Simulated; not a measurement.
# ZnSe (Stilleite, F-43m): heat capacity C_V against temperature, fitted and tested on a withheld row

System: ZnSe (Stilleite, F-43m), 1 Zn and 1 Se in the cell. Cell as run: a = 3.937, b = 3.937, c = 3.937 Å, angles 60.0, 60.0, 60.0°, 2 atoms. From the study “Lattice dynamics of ZnSe (Stilleite, F-43m)”.

Method: DFT LDA, scalar-relativistic, plane waves, PAW. Settings shared by all rows: cutoff 420 eV, 12×12×12 k-mesh, 4×4×4 q-mesh, fixed occupations. The program's warnings: phonon interpolation lacks quadrupole term. Without the field, the optical modes at Γ form one degenerate level at 218 cm⁻¹. With the macroscopic field of the longitudinal modes the top of the zone-centre spectrum lies at 253 cm⁻¹, against 218 cm⁻¹ without it. These are harmonic frequencies at zero temperature: anharmonic shifts, linewidths and thermal expansion are left out.

Harmonic thermodynamic functions per atom, from the density of states. Interpolated from a 4×4×4 q mesh.

The table, with one value held back:

| temperature (K) | heat capacity C_V (J/mol-atom/K) |
| --- | --- |
| 0 | 0.00 |
| 50 | 7.94 |
| 100 | 16.11 |
| 200 | 22.01 |
| 300 | 23.56 |
| 400 | 24.14 |
| 500 | ? |
| 600 | 24.58 |
| 700 | 24.68 |
| 800 | 24.74 |
| 900 | 24.78 |
| 1000 | 24.81 |

**Question.** Fit the rows given and predict the heat capacity C_V at temperature = 500 K.

**Law.** At high temperature the harmonic heat capacity approaches 3R as C_V = 3R (1 − Θ²/20T² + b/T⁴), a parabola in 1/T², with Θ the second-moment Debye temperature. Only rows above 0.85 × 3R are used. In symbols, C_V = c0 + c1 w + c2 w², w = 10⁴/T², with heat capacity C_V in J/mol-atom/K.

**Fit.** Least squares on 8 rows gives c0 = 24.9407, c1 = -13.0523 and c2 = 5.3249.

| temperature (K) | w | computed | fit | computed − fit |
| --- | --- | --- | --- | --- |
| 200 | 0.25 | 22.01 | 22.010 | 0.000 |
| 300 | 0.11111 | 23.56 | 23.556 | 0.004 |
| 400 | 0.0625 | 24.14 | 24.146 | -0.006 |
| 600 | 0.027778 | 24.58 | 24.582 | -0.002 |
| 700 | 0.020408 | 24.68 | 24.677 | 0.003 |
| 800 | 0.015625 | 24.74 | 24.738 | 0.002 |
| 900 | 0.012346 | 24.78 | 24.780 | 0.000 |
| 1000 | 0.01 | 24.81 | 24.811 | -0.001 |

The intercept, 24.94, stands against 3R = 24.94 J/(mol K). From the linear term, Θ = √(−20 × 10⁴ c1 / c0) = 324 K.

**Prediction.** At temperature = 500 K, w = 0.04, so the law predicts 24.427 J/mol-atom/K. The computed value is 24.43 J/mol-atom/K, within one unit of its last digit of the prediction. The row lies between fitted rows, so this is an interpolation. The miss is of the size of the rounding of the printed values.

The run (DFPT phonons, LDA, ZnSe, 2 atoms, k-mesh 12×12×12, cutoff 420 eV, q-mesh 4×4×4) took 5.7 min on 4 threads of Arm Neoverse V1, shared host.

[Hosts, paths, dates, database ids (printed as entryN), source tags and the programs' standing remarks are cut or masked in the printed files.]
